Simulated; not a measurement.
# TiS2 (P-3m1) under biaxial strain in the (0001) plane, that of a and b

Wanted: the shifts of the zone-centre modes of TiS2 (P-3m1) with strain.

Calculated with an electronic-structure code; DFT PBE+D3(BJ), scalar-relativistic, plane waves, PAW; PAW set soft_1.

Most raw output is cut from this account.

The database entry behind the starting cell is an old determination (1949), so it need not match the best structure at ambient conditions.

**1. Starting point**

Symmetry: P-3m1, No. 164, trigonal system. The conventional cell has a = 3.412 Å, b = 3.412 Å, c = 5.695 Å, α = 90.00°, β = 90.00°, γ = 120.00°. Nearest to S lie 3 Ti at 2.43 Å. Nearest to Ti lie 6 S at 2.43 Å. Farther neighbours and most contacts between anions are not listed.

**2. Bringing the structure to rest**

Harmonic phonons are second derivatives at a point where the forces vanish, and they are wanted at zero stress, so atoms and cell are relaxed first.

input.yaml

```yaml
crystal:
  lattice:
    - [3.412, 0.0, 0.0]
    - [-1.706, 2.9548786777, 0.0]
    - [0.0, 0.0, 5.695]
  atoms:
    - { symbol: S, position: [0.33333333, 0.66666667, 0.25] }
    - { symbol: S, position: [0.66666667, 0.33333333, 0.75] }
    - { symbol: Ti, position: [0.0, 0.0, 0.0] }
kpoints:
  mp_grid: { grid: [15, 15, 8] }
hamiltonian:
  xc: pbe
  dispersion: d3bj
  pseudopotentials: { kind: paw, paw: { folder: soft_1 } }
scf:
  occupations: { method: gaussian, width: 0.1 }
output:
  forces: true
  stress: true
  eigenvalues: true
  write_density: true
  write_potential: true
  elf: true
  volumetric_format: npy
relax:
  adjacent_minimum: "off"
  f_tol: 0.005
  max_steps: 80
  cell: { stress_tol: 0.05 }
```

Started as:

```console
dft run input.yaml --threads 4 --pin off --max-ram 10240MiB --backend cpu --events-out ev --progress --plain --runs-dir out
```

Run time: 56 s. Hardware: 4 threads of Intel Xeon at 2.50GHz (Skylake/Cascade Lake), shared host; peak memory 0.52 GiB; 2.5 min of CPU time.

Relaxation path:

```csv
step,energy less that of the first step (eV),largest force component (eV/Å),pressure (GPa),volume (Å³)
1,0.0000,0.1301,-2.91,57.42
2,-0.0180,0.2388,-0.13,53.11
3,-0.0253,0.0434,0.16,54.26
4,-0.0259,0.0027,-0.03,54.04
5,-0.0259,0.0003,0.00,53.99
6*,-0.0252,0.0000,0.01,53.99
```

Relaxation steps marked * repeat the geometry before them on a plane-wave basis chosen anew for their cell, so energy and pressure can jump there.

Forces are held to the 12 operations that the run works with; a distortion that breaks them can't arise in this run.

```csv
"conventional cell, symmetrised",before,after,change
a (Å),3.412,3.360,-1.5 %
b (Å),3.412,3.360,-1.5 %
c (Å),5.695,5.520,-3.1 %
volume (Å³/atom),19.14,18.00,-6.0 %
```

The atoms that moved most (Å, as changes of fractional coordinates times the final cell):

```csv
atom,dx,dy,dz,length
S1,0.000,0.000,0.048,0.048
S2,0.000,0.000,-0.048,0.048
```

The relaxed structure:

```cif
data_structure
_symmetry_space_group_name_H-M 'P 1'
_symmetry_Int_Tables_number 1
_cell_length_a 3.3604
_cell_length_b 3.3604
_cell_length_c 5.5204
_cell_angle_alpha 90.000
_cell_angle_beta 90.000
_cell_angle_gamma 120.000
_cell_volume 53.99
loop_
_atom_site_label
_atom_site_type_symbol
_atom_site_fract_x
_atom_site_fract_y
_atom_site_fract_z
_atom_site_occupancy
S1 S 0.33333 0.66667 0.25867 1
S2 S 0.66667 0.33333 0.74133 1
Ti3 Ti 0.00000 0.00000 0.00000 1
```

This step gave:

```yaml
pressure: 0.009447 GPa
volume_per_atom: 18.00 Å³
gap_on_the_k_mesh: 0 eV
```

Electrostatic potential energy in the ac plane at fractional y = 0.333, with atoms of S within 0.2 Å of it. With pseudopotentials it is smooth inside the atoms' cores, unlike the true potential.

Ten even steps from '0' (-33 eV) to '9' (13 eV), each cell a mean:
```
77666788888888888
87777888887777888
88888888753234678
88888887510000268
89999986200110037
89999986200220037
99999987300000047
99999998631001478
99999999876556789
99999999998888999
99999999999999999
99999999999999999
99999999999999999
99999999999999999
98888899999999999
88777889999999999
88777889999999999
88778889999999999
88878889999999998
87777888999999998
77666788999999988
76666788899999988
```
Columns run along a (3.4 Å; values clipped at the 3rd and 97th percentile), rows up along c (5.5 Å). Atoms in or near the plane, at fractional coordinates: S at (0.67, 0.74).

Valence density in the ac plane at fractional y = 0.333, with atoms of S within 0.2 Å of it. It is the smooth field of the valence electrons, not physical close to the nuclei.

Ten even steps from '_' (0.0 e/Å³) to '@' (1.1 e/Å³), each cell a mean:
```
..::::::::......::::::::::::::::..
::..........::::--==++++++====--::
::..........::==++##%%%%%%%%**++--
::........::--++%%@@@@%%%%@@@@##==
--....__..::--**@@@@**--==##@@%%++
::..____....--**@@@@++::::##@@%%++
::..______..::++%%@@%%****%%@@##==
..__________..--++%%@@@@@@@@##++::
____________....--==**##**++==::..
________________..::------::::..__
____________________........______
__________________________________
____......________________________
....::::::....____________________
::::------::....________________..
::--======--::..______________....
--==++++==--::....____________..::
::--==++==--::....____________....
::--====----::..______________....
::::------::....________________..
..::------::....________________..
..::----::::......................
```
Columns run along a (3.4 Å), rows up along c (5.5 Å). Atoms in or near the plane, at fractional coordinates: S at (0.67, 0.74).

ELF in the ac plane at fractional y = 0.333, with atoms of S within 0.2 Å of it. It is the smooth field of the valence electrons, not physical close to the nuclei.

Values, 22 rows by 14 columns, each cell a mean:
```
0.11 0.09 0.10 0.09 0.08 0.15 0.33 0.52 0.61 0.65 0.63 0.57 0.43 0.23
0.20 0.10 0.07 0.07 0.12 0.32 0.57 0.71 0.75 0.76 0.76 0.74 0.65 0.46
0.39 0.17 0.08 0.10 0.26 0.57 0.75 0.80 0.78 0.73 0.75 0.80 0.79 0.68
0.59 0.30 0.14 0.18 0.45 0.74 0.83 0.78 0.58 0.38 0.46 0.70 0.82 0.80
0.69 0.39 0.19 0.25 0.56 0.80 0.84 0.66 0.24 0.03 0.11 0.46 0.78 0.84
0.70 0.39 0.17 0.24 0.56 0.81 0.83 0.63 0.19 0.01 0.07 0.41 0.77 0.84
0.66 0.33 0.13 0.19 0.51 0.79 0.85 0.75 0.46 0.23 0.32 0.62 0.82 0.84
0.55 0.23 0.08 0.12 0.39 0.72 0.84 0.87 0.83 0.77 0.80 0.85 0.87 0.80
0.35 0.11 0.04 0.06 0.22 0.54 0.76 0.86 0.90 0.91 0.90 0.89 0.83 0.67
0.14 0.05 0.03 0.04 0.09 0.26 0.51 0.72 0.82 0.86 0.85 0.78 0.63 0.39
0.06 0.06 0.07 0.07 0.06 0.09 0.19 0.36 0.53 0.62 0.59 0.45 0.27 0.12
0.14 0.24 0.32 0.30 0.20 0.10 0.07 0.07 0.11 0.15 0.13 0.09 0.06 0.07
0.37 0.53 0.61 0.58 0.46 0.26 0.12 0.05 0.04 0.03 0.03 0.04 0.07 0.16
0.59 0.72 0.76 0.74 0.65 0.46 0.24 0.09 0.03 0.02 0.02 0.05 0.14 0.33
0.71 0.80 0.82 0.81 0.75 0.59 0.37 0.16 0.05 0.02 0.03 0.08 0.23 0.48
0.75 0.82 0.85 0.84 0.79 0.65 0.44 0.21 0.08 0.04 0.05 0.11 0.30 0.56
0.75 0.82 0.84 0.83 0.78 0.66 0.46 0.24 0.09 0.05 0.06 0.14 0.33 0.57
0.69 0.75 0.77 0.77 0.72 0.61 0.43 0.23 0.10 0.06 0.07 0.14 0.31 0.52
0.49 0.53 0.55 0.55 0.52 0.45 0.32 0.19 0.10 0.07 0.08 0.13 0.23 0.38
0.26 0.29 0.30 0.29 0.27 0.24 0.19 0.14 0.11 0.10 0.10 0.12 0.15 0.20
0.13 0.16 0.19 0.17 0.13 0.11 0.12 0.15 0.17 0.18 0.18 0.15 0.13 0.12
0.09 0.12 0.14 0.13 0.09 0.09 0.15 0.25 0.34 0.38 0.37 0.29 0.19 0.11
```
Columns run along a (3.4 Å), rows up along c (5.5 Å). Atoms in or near the plane, at fractional coordinates: S at (0.67, 0.74).

In this step the volume went from 19.14 to 18.00 Å³/atom.

**3. Tight relaxation**

Phonons need small forces and stress, so the relaxation is finished with tight tolerances on 15×15×8 k points.

input.yaml, the sections that differ from step 2:

```yaml
crystal:
  lattice:
    - [3.3603863725, 0.0, 0.0]
    - [-1.6801931862, 2.9101799651, 0.0]
    - [0.0, 0.0, 5.5204162119]
  atoms:
    - { symbol: S, position: [0.3333333333, 0.6666666667, 0.2586673041] }
    - { symbol: S, position: [0.6666666667, 0.3333333333, 0.7413326959] }
    - { symbol: Ti, position: [0.0, 0.0, 0.0] }
scf:
  occupations: { method: methfessel_paxton, width: 0.2 }
output:
  forces: true
  stress: true
  eigenvalues: true
relax:
  adjacent_minimum: "off"
  f_tol: 0.001
  max_steps: 60
  cell: { stress_tol: 0.01 }
# kpoints, hamiltonian: as in step 2
```

Elapsed: 34 s, on 4 threads; peak memory 0.51 GiB.

Little changed from the start: no atom moved by 0.005 Å and no cell edge by 0.1 %.

This step gave:

```yaml
pressure: 0.001986 GPa
volume_per_atom: 18.01 Å³
```

The largest force component left is 0.32 meV/Å and the pressure is 0.002 GPa, within the tolerances set. The cell now holds 18.01 Å³/atom.

**4. Zone-centre response at rest**

Phonons follow from the second derivative of the energy, found here by linear response.

The modes at rest are the reference of the series.

input.yaml, the sections that differ from step 3:

```yaml
crystal:
  lattice:
    - [3.3605581282, 0.0, 0.0]
    - [-1.6802790641, 2.9103287099, 0.0]
    - [0.0, 0.0, 5.5231437329]
  atoms:
    - { symbol: S, position: [0.3333333333, 0.6666666667, 0.2585193896] }
    - { symbol: S, position: [0.6666666667, 0.3333333333, 0.7414806104] }
    - { symbol: Ti, position: [0.0, 0.0, 0.0] }
output:
  eigenvalues: true
phonons:
  method: dfpt
# kpoints, hamiltonian, scf: as in step 3
# relax: removed
```

Elapsed: 2.3 min, on 4 threads; peak memory 1.5 GiB; 5.9 min of CPU time.

This step gave:

| Quantity | Value |
| --- | --- |
| sum-rule residual before enforcement | 3.69e-5 eV/Å² |
| point group | -3m |
| highest optical mode at the zone centre (no LO-TO term) | 380.4 cm⁻¹ |
| lowest optical zone-centre mode | 168.0 cm⁻¹ |

Patterns of degenerate modes are one choice out of their space. The modes at Γ (shares of kinetic energy by element, %):

```csv
mode,frequency (cm⁻¹),symmetry,S %,Ti %
1,0.0,acoustic,57,43
2,0.0,acoustic,57,43
3,0.0,acoustic,57,43
4,168.0,Eu,43,57
5,168.0,Eu,43,57
6,243.1,Eg,100,0
7,243.1,Eg,100,0
8,341.9,A1g,100,0
9,380.4,A2u,43,57
```

Displacements in mode 4 (168.0 cm⁻¹), the largest set to 1:
```
S1   0.08 -0.75  0.00
S2   0.08 -0.75  0.00
Ti3 -0.11  1.00  0.00
```

Displacements in mode 9 (380.4 cm⁻¹), the largest set to 1:
```
S1   0.00  0.00 -0.75
S2   0.00  0.00 -0.75
Ti3  0.00  0.00  1.00
```

Before it was imposed, the acoustic sum rule was missed by 3.7e-5 eV/Å². Small misses are needed for a sound result but don't prove that mesh and cutoff are converged. The lowest optical mode is real, 168 cm⁻¹.

**5. Relaxation of a member: biaxial strain of +4 % in the (0001) plane, that of a and b**

The cell takes a biaxial strain of +4 % in the (0001) plane, that of a and b. The strained lengths are held, while the rest of the cell and the atoms relax.

input.yaml, the sections that differ from step 4:

```yaml
crystal:
  lattice:
    - [3.4949804533, 0.0, 0.0]
    - [-1.7474902266, 3.0267418583, 0.0]
    - [0.0, 0.0, 5.4615588625]
  atoms:
    - { symbol: S, position: [0.3333333333, 0.6666666667, 0.2538431918] }
    - { symbol: S, position: [0.6666666667, 0.3333333333, 0.7461568082] }
    - { symbol: Ti, position: [0.0, 0.0, 0.0] }
output:
  forces: true
  stress: true
  eigenvalues: true
relax:
  adjacent_minimum: "off"
  f_tol: 0.001
  max_steps: 60
  cell: { stress_tol: 0.01, fix: [a, b, gamma] }
# kpoints, hamiltonian, scf: as in step 4
# phonons: removed
```

The job ended after 25 s (4 threads; peak memory 0.51 GiB; 88 s of CPU time).

The steps of the relaxation:

```csv
step,energy less that of the first step (eV),largest force component (eV/Å),pressure (GPa),volume (Å³)
1,0.0000,0.1591,-4.87,57.77
2,-0.0018,0.0619,-3.84,57.76
3,-0.0023,0.0006,-4.06,57.54
4*,-0.0022,0.0006,-4.06,57.54
```

Relaxation steps marked * repeat the geometry before them on a plane-wave basis chosen anew for their cell, so energy and pressure can jump there.

The run keeps the 12 symmetry operations that it works with, so distortions that break them were not tested.

```csv
"conventional cell, symmetrised",before,after,change
a (Å),3.495,3.495,+0.0 %
b (Å),3.495,3.495,+0.0 %
c (Å),5.462,5.440,-0.4 %
volume (Å³/atom),19.26,19.18,-0.4 %
```

The relaxed structure:

```xyz
3
Lattice="3.4950 0.0000 0.0000 -1.7475 3.0267 0.0000 0.0000 0.0000 5.4396" Properties=species:S:1:pos:R:3 pbc="T T T"
S     0.0000    2.0178    1.3724
S     1.7475    1.0089    4.0672
Ti    0.0000    0.0000    0.0000
```

This step gave:

```yaml
pressure: -4.062 GPa
volume_per_atom: 19.18 Å³
```

The largest force component left is 0.57 meV/Å.

**6. Modes of this member: biaxial strain of +4 % in the (0001) plane, that of a and b**

The zone-centre modes follow for biaxial strain of +4 % in the (0001) plane, that of a and b.

input.yaml, the sections that differ from step 5:

```yaml
crystal:
  lattice:
    - [3.4949804533, 0.0, 0.0]
    - [-1.7474902266, 3.0267418583, 0.0]
    - [0.0, 0.0, 5.4396293625]
  atoms:
    - { symbol: S, position: [0.3333333333, 0.6666666667, 0.2523041156] }
    - { symbol: S, position: [0.6666666667, 0.3333333333, 0.7476958844] }
    - { symbol: Ti, position: [0.0, 0.0, 0.0] }
output:
  eigenvalues: true
phonons:
  method: dfpt
# kpoints, hamiltonian, scf: as in step 5
# relax: removed
```

Wall time 1.9 min (4 threads); peak memory 1.6 GiB.

This step gave:

```yaml
sum_rule_residual_before_enforcement: 3.37e-5 eV/Å²
highest_optical_mode_at_the_zone_centre_no_lo_to_term: 341.1 cm⁻¹
lowest_optical_zone_centre_mode: 122.2 cm⁻¹
```

Patterns of degenerate modes are one choice out of their space. Modes at Γ, with each element's share of the kinetic energy:

```csv
mode,frequency (cm⁻¹),symmetry,S %,Ti %
1,0.0,acoustic,57,43
2,0.0,acoustic,57,43
3,0.0,acoustic,57,43
4,122.2,Eu,43,57
5,122.2,Eu,43,57
6,238.1,Eg,100,0
7,238.1,Eg,100,0
8,323.1,A1g,100,0
9,341.1,A2u,43,57
```

The lowest optical mode is real, 122 cm⁻¹, and the highest lies at 341.1 cm⁻¹.

Between step 4 and this run (strain 4 %) the value for the highest optical mode at the zone centre (no LO-TO term) moves from 380 cm⁻¹ to 341 cm⁻¹ (-10 %).

**7. A member of the series: biaxial strain of -4 % in the (0001) plane, that of a and b**

The cell takes a biaxial strain of -4 % in the (0001) plane, that of a and b. The strained lengths are held, while the rest of the cell and the atoms relax.

input.yaml, the sections that differ from step 6:

```yaml
crystal:
  lattice:
    - [3.226135803, 0.0, 0.0]
    - [-1.6130679015, 2.7939155615, 0.0]
    - [0.0, 0.0, 5.5922129085]
  atoms:
    - { symbol: S, position: [0.3333333333, 0.6666666667, 0.2628478506] }
    - { symbol: S, position: [0.6666666667, 0.3333333333, 0.7371521494] }
    - { symbol: Ti, position: [0.0, 0.0, 0.0] }
output:
  forces: true
  stress: true
  eigenvalues: true
relax:
  adjacent_minimum: "off"
  f_tol: 0.001
  max_steps: 60
  cell: { stress_tol: 0.01, fix: [a, b, gamma] }
# kpoints, hamiltonian, scf: as in step 6
# phonons: removed
```

Elapsed: 33 s, on 4 threads; peak memory 0.49 GiB.

Step by step:

```csv
step,energy less that of the first step (eV),largest force component (eV/Å),pressure (GPa),volume (Å³)
1,0.0000,0.1996,6.31,50.41
2,-0.0027,0.0174,5.12,50.47
3,-0.0028,0.0007,5.09,50.64
4,-0.0028,0.0000,5.08,50.66
5*,-0.0028,0.0000,5.08,50.66
```

Relaxation steps marked * repeat the geometry before them on a plane-wave basis chosen anew for their cell, so energy and pressure can jump there.

Forces are held to the 12 operations that the run works with; a distortion that breaks them can't arise in this run.

```csv
"conventional cell, symmetrised",before,after,change
a (Å),3.226,3.226,-0.0 %
b (Å),3.226,3.226,-0.0 %
c (Å),5.592,5.621,+0.5 %
volume (Å³/atom),16.80,16.89,+0.5 %
```

Final coordinates:

```
S Ti
1.0
     3.22614    0.00000    0.00000
    -1.61307    2.79392    0.00000
     0.00000    0.00000    5.62056
S Ti
2 1
Direct
  0.33333 0.66667 0.26407
  0.66667 0.33333 0.73593
  0.00000 0.00000 0.00000
```

Numbers from this step:

* pressure: 5.078 GPa
* volume per atom: 16.89 Å³

The largest force component left is 0.043 meV/Å.

**8. Modes of this member: biaxial strain of -4 % in the (0001) plane, that of a and b**

The zone-centre modes follow for biaxial strain of -4 % in the (0001) plane, that of a and b.

input.yaml, the sections that differ from step 7:

```yaml
crystal:
  lattice:
    - [3.226135803, 0.0, 0.0]
    - [-1.6130679015, 2.7939155615, 0.0]
    - [0.0, 0.0, 5.6205591575]
  atoms:
    - { symbol: S, position: [0.3333333333, 0.6666666667, 0.2640673756] }
    - { symbol: S, position: [0.6666666667, 0.3333333333, 0.7359326244] }
    - { symbol: Ti, position: [0.0, 0.0, 0.0] }
output:
  eigenvalues: true
phonons:
  method: dfpt
# kpoints, hamiltonian, scf: as in step 7
# relax: removed
```

Wall time 96 s (4 threads); peak memory 1.4 GiB; 5.3 min of CPU time.

Numbers from this step:

| Quantity | Value |
| --- | --- |
| sum-rule residual before enforcement | 1.25e-5 eV/Å² |
| highest optical mode at the zone centre (no LO-TO term) | 408.8 cm⁻¹ |
| lowest optical zone-centre mode | 190.7 cm⁻¹ |

Patterns of degenerate modes are one choice out of their space. The modes at Γ (shares of kinetic energy by element, %):

```csv
mode,frequency (cm⁻¹),symmetry,S %,Ti %
1,0.0,acoustic,57,43
2,0.0,acoustic,57,43
3,0.0,acoustic,57,43
4,190.7,Eu,43,57
5,190.7,Eu,43,57
6,244.4,Eg,100,0
7,244.4,Eg,100,0
8,357.1,A1g,100,0
9,408.8,A2u,43,57
```

Displacements in mode 5 (190.7 cm⁻¹), the largest set to 1:
```
S1   0.00 -0.75  0.00
S2   0.00 -0.75  0.00
Ti3  0.00  1.00  0.00
```

Displacements in mode 9 (408.8 cm⁻¹), the largest set to 1:
```
S1   0.00  0.00 -0.75
S2   0.00  0.00 -0.75
Ti3  0.00  0.00  1.00
```

The lowest optical mode is real, 191 cm⁻¹, and the highest lies at 408.8 cm⁻¹.

Between step 4 and this run (strain -4 %) the value for the highest optical mode at the zone centre (no LO-TO term) moves from 380 cm⁻¹ to 409 cm⁻¹ (+7 %).

**9. All members side by side**

The members are set side by side, also those not shown above.

Stress is positive in compression; energies are extrapolated to zero smearing, and E0 is that at rest; the edges not held and the atoms are relaxed in each cell; all runs use 15×15×8 k points and Methfessel-Paxton smearing of 0.2 eV. State of the crystal along the series:

```csv
strain (%),in-plane stress (GPa),free strain along c (%),E - E0 (meV/atom)
-4,7.618,1.764,32.76
-3,5.573,1.25,18.23
-2,3.621,0.7896,8.021
-1,1.759,0.3956,1.995
0,0.001466,0,0
1,-1.662,-0.3819,1.858
2,-3.23,-0.7531,7.384
3,-4.712,-1.115,16.41
4,-6.097,-1.512,28.76
```

Optical modes are counted from below at rest and tracked from member to member by their patterns, and modes that stay within 0.3 cm⁻¹ of each other stand once; labels, where given, are those at rest; the edges not held and the atoms are relaxed in each cell; all runs use 15×15×8 k points and Methfessel-Paxton smearing of 0.2 eV. Optical modes along the series:

```csv
strain (%),optical mode 1 Eu (cm⁻¹),optical mode 2 Eg (cm⁻¹),optical mode 3 A1g (cm⁻¹),optical mode 4 A2u (cm⁻¹)
-4,190.7,244.4,357.1,408.8
-3,186.6,244.5,353,403.5
-2,184.4,244.4,349.1,396.8
-1,178.9,243.9,345.6,389
0,168,243.1,341.9,380.4
1,153.6,241.9,337.6,371.2
2,139.9,240.8,333,361.5
3,129.8,239.6,328.3,351.3
4,122.2,238.1,323.1,341.1
```

Value and slope at zero strain of a cubic (a lower polynomial where under five rows exist) through the rows within 2 % of rest. Slopes at rest:

```csv
mode,frequency (cm⁻¹),shift per percent of strain (cm⁻¹),shift per GPa of compressive stress (cm⁻¹)
optical mode 1 Eu,167.8,-13.16,7.7
optical mode 2 Eg,243,-0.99,0.58
optical mode 3 A1g,341.8,-3.97,2.32
optical mode 4 A2u,380.4,-8.91,5.21
```

**10. Summary of results**

```yaml
members: 9
highest_optical_mode_at_the_zone_centre_no_lo_to_term_at_rest: 380.4 cm⁻¹
biaxial_modulus_in_the_0001_plane_that_of_a_and_b: 171 GPa
optical_mode_1_eu_shift_per_percent: -13.16 cm⁻¹
optical_mode_2_eg_shift_per_percent: -0.99 cm⁻¹
optical_mode_3_a1g_shift_per_percent: -3.97 cm⁻¹
optical_mode_4_a2u_shift_per_percent: -8.91 cm⁻¹
```

The stress changes by 1.71 GPa for each percent, a biaxial modulus of 171 GPa in the (0001) plane, that of a and b. For each percent the free edge responds with -0.39 %. Within 2 % of rest optical mode 1 Eu and optical mode 2 Eg bend away from a straight line, so a single slope holds only near rest. These are harmonic frequencies at zero temperature: anharmonic shifts, linewidths and thermal expansion are left out. With no gap, or one that is small against the smearing, the frequencies hang on the k mesh and the smearing, most of all near Kohn anomalies. A semilocal functional can close a gap that the real compound would have, so the metallic treatment may be an artefact of the level. In the phonons the program holds the C6 weights of the dispersion term fixed, leaving out their change with coordination. Only the zone centre was solved, so an instability at another wavevector cannot show here.

[Logs are printed without paths, hosts, clocks, repeated set-up lines and the standing remarks that a program may print on its own settings, such as how far it seeks lower states.]

[Hosts, paths, dates, database ids (printed as entryN), source tags and the programs' standing remarks are cut or masked in the printed files.]
